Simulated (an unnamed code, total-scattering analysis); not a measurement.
**A molecular-dynamics model of MgCl2 and its diffraction**

Aim: the structure of MgCl2 at 1050 K, and the X-ray and neutron patterns it would give.

Method: ab initio molecular dynamics with the unnamed code (PBE-D3(BJ), plane waves, PAW default files, Langevin thermostat, no spin, fixed volume), at a lowered cutoff of 330 eV. Composition: Mg 33.3, Cl 66.7 atom %; 72 atoms. The average runs over 0.93 ps of 72 atoms, so shells between rare elements are rough. Mean temperature 1030 K, largest m.s.d. 1.63 Å², energy drift -7 meV an atom (last third less first, no steady trend), Langevin friction 10 ps⁻¹; the first quarter of the run is discarded. Preparation: a classical melt of SiO2 with the elements renamed and the cell rescaled, then 0.3 ps at 1560 K with a cheaper basis and a friction of 10 ps⁻¹ (mean temperature of the first stage 1895 K), too short to forget the start in full. So short a stretch relaxes bonds and nearest shells but still remembers its start.

**What is measured.** Cl–Mg distance: 2.42 ± 0.03 Å at 998 K. Earlier neutron scattering experiment on molten MgCl2 (ref. 16), quoted to validate the simulated Mg-Cl peak distance (neutron diffraction; “ab initio informed inelastic neutron scattering for time-resolved local   dynamics in molten MgCl2”, 2023, arxiv:2311.13537). Cl around Mg: 4.3±0.3 at 998 K. Earlier neutron scattering experiment on molten MgCl2 at about 998 K (ref. 16), quoted for comparison with simulated coordination numbers (neutron diffraction; “ab initio informed inelastic neutron scattering for time-resolved local   dynamics in molten MgCl2”, 2023, arxiv:2311.13537).

## The run

The step of 2.5 fs has to resolve the fastest vibration, that of the lightest atoms and stiffest bonds. The volume is fixed, since the run is too short for a cell to find its own; the mean pressure then hints how far the functional is from its own density, with errors up to a few GPa from cell size, k-points and loose SCF steps (the program warns of the last). One k-point, Γ, is the usual economy for a cell of this size. The cutoff is set below the recommended one to buy more steps; structure barely notices, but the pressure then carries a basis error too. Smeared occupations keep the forces smooth should levels come near the Fermi energy. A dispersion term is added because semilocal functionals bind large anions and molecules too weakly, which shows as excess pressure at a given density. A Langevin thermostat samples the right structure once equilibrated, but its friction lowers diffusion.

Contents of input.yaml:

```yaml
crystal:
  lattice:
    - [13.1462, 0.0, 0.0]
    - [0.0, 13.1462, 0.0]
    - [0.0, 0.0, 13.1462]
  atoms:
    - { symbol: Mg, position: [0.53522, 0.18369, 0.41124] }
    - { symbol: Mg, position: [0.01605, 0.82662, 0.75904] }
    - { symbol: Mg, position: [0.21875, 0.02027, 0.91223] }
    - { symbol: Mg, position: [0.77851, 0.96131, 0.70299] }
[... 66 atom lines left out ...]
    - { symbol: Cl, position: [0.53818, 0.9896, 0.43694] }
    - { symbol: Cl, position: [0.21431, 0.64179, 0.39486] }
kpoints:
  mp_grid: { grid: [1, 1, 1] }
scf:
  occupations: { method: fermi_dirac, width: 0.0905 }
hamiltonian:
  xc: pbe
  pseudopotentials: { kind: paw }
  dispersion: d3bj
output:
  forces: true
  stress: true
basis:
  ecutwfc: 330.0
md:
  timestep: 2.5
  n_steps: 534
  ensemble: nvt_langevin
  temperature: 1050.0
  initial_velocities: maxwell_boltzmann
  seed: 7
```

```console
$ dft run input.yaml --threads 4 --pin off --max-ram 10240MiB --backend cpu --events-out ev --progress --plain --runs-dir out
```

```text
Warning: md: disabling space-group detection — thermal motion breaks the input geometry's symmetry, so no spatial operation reduces the k-mesh or symmetrises the density; time reversal is kept, so that k and −k are [...]
Warning: basis.ecutwfc = 330 eV is below the records' recommended 420 eV, and the density's cutoff is lower with it unless basis.ecutrho_ratio is high enough to keep the records' density cutoff: compare with a run at a [...]
Warning: output.stress: scf.convergence.dr2_threshold = 7.2e-8 eV (the default of an md: trajectory) is looser than the 7.2e-9 eV advised for a printed stress (1e-10 eV for each atom of the cell: 72). What an SCF [...]
Warning: RAYON_NUM_THREADS=4 ignored (pool sized by the plan → 4); use --threads N
Engine: dft, aarch64-unknown-linux-gnu
Pseudopotential: Mg, paw, valence charge 10, recommended cutoff 420 eV (normal), Mg.paw
Pseudopotential: Cl, paw, valence charge 7, recommended cutoff 420 eV (normal), Cl.paw
Functional definition: PBE
Crystal: 72 atoms, lattice volume = 2271.960 Å³
Basis set: ecut = 330 eV, 31103 PW (Γ), exchange–correlation on 160×160×160 points (8 copies of the dense FFT grid, shifted against one another)
Bands: 360, of which v1, the nominal top of the filled ones, is band 288 counted from 1 (287 counted from 0)
k-points: 1
[... other set-up lines, SCF lines and steps between those shown are left out ...]
md step     0: t =     0.00 fs  T =  1035.4 K  F+E_penalty+E_count = -98107.32182740 eV  E_kin = 9.636333 eV  P_inst = 0.2194 GPa  (8 SCF iters)
md step     1: t =     2.50 fs  T =  1028.8 K  F+E_penalty+E_count = -98107.35124818 eV  E_kin = 9.574855 eV  P_inst = 0.1345 GPa  (8 SCF iters)
md step    19: t =    47.50 fs  T =  1273.0 K  F+E_penalty+E_count = -98111.10829342 eV  E_kin = 11.846991 eV  P_inst = -0.9964 GPa  (6 SCF iters)
md step    38: t =    95.00 fs  T =  1249.8 K  F+E_penalty+E_count = -98113.44171012 eV  E_kin = 11.631518 eV  P_inst = -0.1861 GPa  (6 SCF iters)
md step    57: t =   142.50 fs  T =  1146.2 K  F+E_penalty+E_count = -98113.15047177 eV  E_kin = 10.666927 eV  P_inst = -0.3399 GPa  (6 SCF iters)
md step    76: t =   190.00 fs  T =   976.1 K  F+E_penalty+E_count = -98112.16590990 eV  E_kin = 9.084534 eV  P_inst = -0.6528 GPa  (6 SCF iters)
md step    95: t =   237.50 fs  T =  1274.0 K  F+E_penalty+E_count = -98114.27179771 eV  E_kin = 11.857041 eV  P_inst = -0.0070 GPa  (6 SCF iters)
md step   114: t =   285.00 fs  T =  1029.7 K  F+E_penalty+E_count = -98114.09311540 eV  E_kin = 9.583309 eV  P_inst = -0.4072 GPa  (6 SCF iters)
md step   133: t =   332.50 fs  T =  1179.2 K  F+E_penalty+E_count = -98114.77460239 eV  E_kin = 10.974927 eV  P_inst = -0.1007 GPa  (6 SCF iters)
md step   152: t =   380.00 fs  T =  1119.5 K  F+E_penalty+E_count = -98114.21275687 eV  E_kin = 10.419210 eV  P_inst = -0.1500 GPa  (6 SCF iters)
md step   171: t =   427.50 fs  T =  1120.3 K  F+E_penalty+E_count = -98113.40336430 eV  E_kin = 10.426054 eV  P_inst = 0.0348 GPa  (6 SCF iters)
md step   190: t =   475.00 fs  T =  1047.3 K  F+E_penalty+E_count = -98114.91562354 eV  E_kin = 9.746885 eV  P_inst = -0.6320 GPa  (7 SCF iters)
md step   209: t =   522.50 fs  T =  1120.5 K  F+E_penalty+E_count = -98113.42230255 eV  E_kin = 10.427798 eV  P_inst = -0.0732 GPa  (6 SCF iters)
md step   228: t =   570.00 fs  T =  1167.0 K  F+E_penalty+E_count = -98114.07072826 eV  E_kin = 10.860943 eV  P_inst = 0.3435 GPa  (6 SCF iters)
md step   247: t =   617.50 fs  T =  1149.7 K  F+E_penalty+E_count = -98114.76962264 eV  E_kin = 10.700044 eV  P_inst = -0.3874 GPa  (6 SCF iters)
md step   266: t =   665.00 fs  T =  1091.1 K  F+E_penalty+E_count = -98115.04428550 eV  E_kin = 10.154300 eV  P_inst = -0.4941 GPa  (6 SCF iters)
md step   285: t =   712.50 fs  T =   940.8 K  F+E_penalty+E_count = -98114.03001683 eV  E_kin = 8.755331 eV  P_inst = 0.0138 GPa  (6 SCF iters)
md step   304: t =   760.00 fs  T =   845.1 K  F+E_penalty+E_count = -98115.54522873 eV  E_kin = 7.864814 eV  P_inst = -0.2751 GPa  (6 SCF iters)
md step   323: t =   807.50 fs  T =   896.6 K  F+E_penalty+E_count = -98116.17284634 eV  E_kin = 8.344188 eV  P_inst = -0.3952 GPa  (6 SCF iters)
md step   342: t =   855.00 fs  T =   891.0 K  F+E_penalty+E_count = -98117.11027002 eV  E_kin = 8.292679 eV  P_inst = -0.0679 GPa  (6 SCF iters)
md step   361: t =   902.50 fs  T =   904.0 K  F+E_penalty+E_count = -98115.70792901 eV  E_kin = 8.413022 eV  P_inst = -0.1946 GPa  (6 SCF iters)
md step   380: t =   950.00 fs  T =   883.6 K  F+E_penalty+E_count = -98116.21728853 eV  E_kin = 8.223403 eV  P_inst = -0.1760 GPa  (7 SCF iters)
md step   399: t =   997.50 fs  T =  1037.8 K  F+E_penalty+E_count = -98114.26785102 eV  E_kin = 9.658468 eV  P_inst = 0.3453 GPa  (6 SCF iters)
md step   418: t =  1045.00 fs  T =  1010.6 K  F+E_penalty+E_count = -98113.61774863 eV  E_kin = 9.405715 eV  P_inst = 0.0780 GPa  (6 SCF iters)
md step   437: t =  1092.50 fs  T =  1017.4 K  F+E_penalty+E_count = -98114.93647607 eV  E_kin = 9.468600 eV  P_inst = 0.2464 GPa  (6 SCF iters)
md step   456: t =  1140.00 fs  T =   960.3 K  F+E_penalty+E_count = -98114.47646817 eV  E_kin = 8.937111 eV  P_inst = 0.3599 GPa  (6 SCF iters)
md step   475: t =  1187.50 fs  T =  1076.1 K  F+E_penalty+E_count = -98115.08145334 eV  E_kin = 10.014536 eV  P_inst = -0.4827 GPa  (6 SCF iters)
[... the rest of the log is left out; where it ends short of n_steps, the time limit stopped the run ...]
```

Run time: 67 min on 4 threads of Arm Neoverse V2 (shared host), peak memory 1.9 GiB.

## Analysis

The totals are in Faber–Ziman form. Below 4 Å⁻¹ the partials are summed on the cell's own reciprocal vectors (from 0.48 Å⁻¹) and folded with a Gaussian of σ = 0.10 Å⁻¹; above it they are transforms of g(r) out to 8.9 Å, tapered over the last 40 %. The fold lowers sharp peaks, and with so few vectors their positions are good to about 0.1 Å⁻¹. X-rays take neutral-atom form factors, neutrons coherent lengths (Mg 5.375, Cl 9.5792 fm). G(r) = 4πrρ₀[g(r) − 1] carries the resolution of a Lorch-windowed transform up to 20 Å⁻¹. The patterns are simulated, not measured. The cell is small: beyond half the box only the part of each shell inside it is counted, and low-Q values rest on few vectors. It is averaged over 124 frames.

| T (K) | state | density (g/cm³) | first clear X-ray maximum (Å⁻¹) | its height (X-ray) | first clear neutron maximum (Å⁻¹) | its height (neutron) | Mg–Cl (Å) | Cl around Mg | Cl–Cl (Å) | held | D over the elements, rough (10⁻⁹ m²/s) |
| --- | --- | --- | --- | --- | --- | --- | --- | --- | --- | --- | --- |
| 1050 | liquid | 1.670 | 2.00 | 1.17 | 2.00 | 1.33 | 2.35 | 4.52 | 3.75 | volume, -0.1 GPa mean | - |

neutron S(Q):

```csv
Q (Å⁻¹),1050 K
0.8,0.15
1.1,0.42
1.4,0.36
1.7,0.63
2.0,1.33
2.3,1.13
2.6,0.80
2.9,0.86
3.2,1.07
3.5,1.29
3.8,1.20
4.1,0.94
4.4,0.79
4.7,0.82
5.0,0.93
5.3,1.05
5.6,1.11
5.9,1.10
6.2,1.05
6.5,1.00
6.8,0.95
7.1,0.94
7.4,0.95
7.7,0.99
8.0,1.02
8.3,1.03
8.6,1.04
8.9,1.02
```

At 1050 K the maxima of S(Q), Q in Å⁻¹ (height), are X-ray: 2.00 (1.17), 3.49 (1.31), 5.69 (1.12); neutron: 2.00 (1.33), 3.58 (1.29), 5.67 (1.11). Weak or low-Q maxima rest on few vectors and may or may not be a real pre-peak: X-ray 1.19 (0.52), neutron 1.18 (0.44). Its shells:

| pair | first peak (Å) | g there | first minimum (Å) | g there | neighbours | X-ray weight (f = Z) | neutron weight |
| --- | --- | --- | --- | --- | --- | --- | --- |
| Mg–Cl | 2.35 | 6.9 | 3.42 | 0.24 | 4.5 Cl per Mg, 2.3 Mg per Cl | 0.39 | 0.34 |
| Cl–Cl | 3.75 | 2.4 | 5.04 | 0.59 | 11.1 | 0.55 | 0.61 |
| Mg–Mg | 4.06 | 2.1 | 5.20 | 0.69 | 5.3 | 0.07 | 0.05 |

Bonded neighbours (only these pairs count: cutoffs Mg–Cl 3.42 Å): Mg: 3 1.4 %, 4 56 %, 5 33 %, 6 8.9 %; Cl: 2 76 %, 3 24 %, 4 0.6 %. Cl–Mg–Cl peak at 98° and Mg–Cl–Mg peak at 110°. These counts come from 15 frames.

The tapered transform alone would put 1.28 at the neutron maximum of 2.00 Å⁻¹, where the reciprocal vectors give 1.33; the two routes agree.

**Reading.** The first Mg–Cl shell holds 4.5 Cl at 2.35 Å. The first Cl–Cl shell holds 11.1 Cl at 3.75 Å, with no empty gap behind it, so neighbours come and go. In Bhatia–Thornton form S_CC/(c₁c₂) peaks at 2.00 Å⁻¹ with 2.51, the mark of chemical order: unlike neighbours are preferred. Unlike atoms are nearest: the pair functions peak at 2.35 Å (Mg–Cl) and 3.75 Å (Cl–Cl). The ratio of these peaks, 1.59 (±0.04), compares with 1.73 for a triangle, 1.63 for a tetrahedron and 1.41 for an octahedron, and Mg has 4.5 anions.

| quantity | measured | this run |
| --- | --- | --- |
| Cl–Mg distance (Å) | 2.42 | 2.35 |
| Cl around Mg | 4.3 | 4.5 |

Cl–Mg distance: the run is off by -0.07. Cl around Mg: the run agrees with the measurement (largest miss 0.22, allowed 0.4). Measured coordination numbers hang on where the integral is cut, by half a neighbour or more in dense liquids.

[Logs are printed without paths, hosts, clocks, repeated set-up lines and the standing remarks that a program may print on its own settings, such as how far it seeks lower states.]
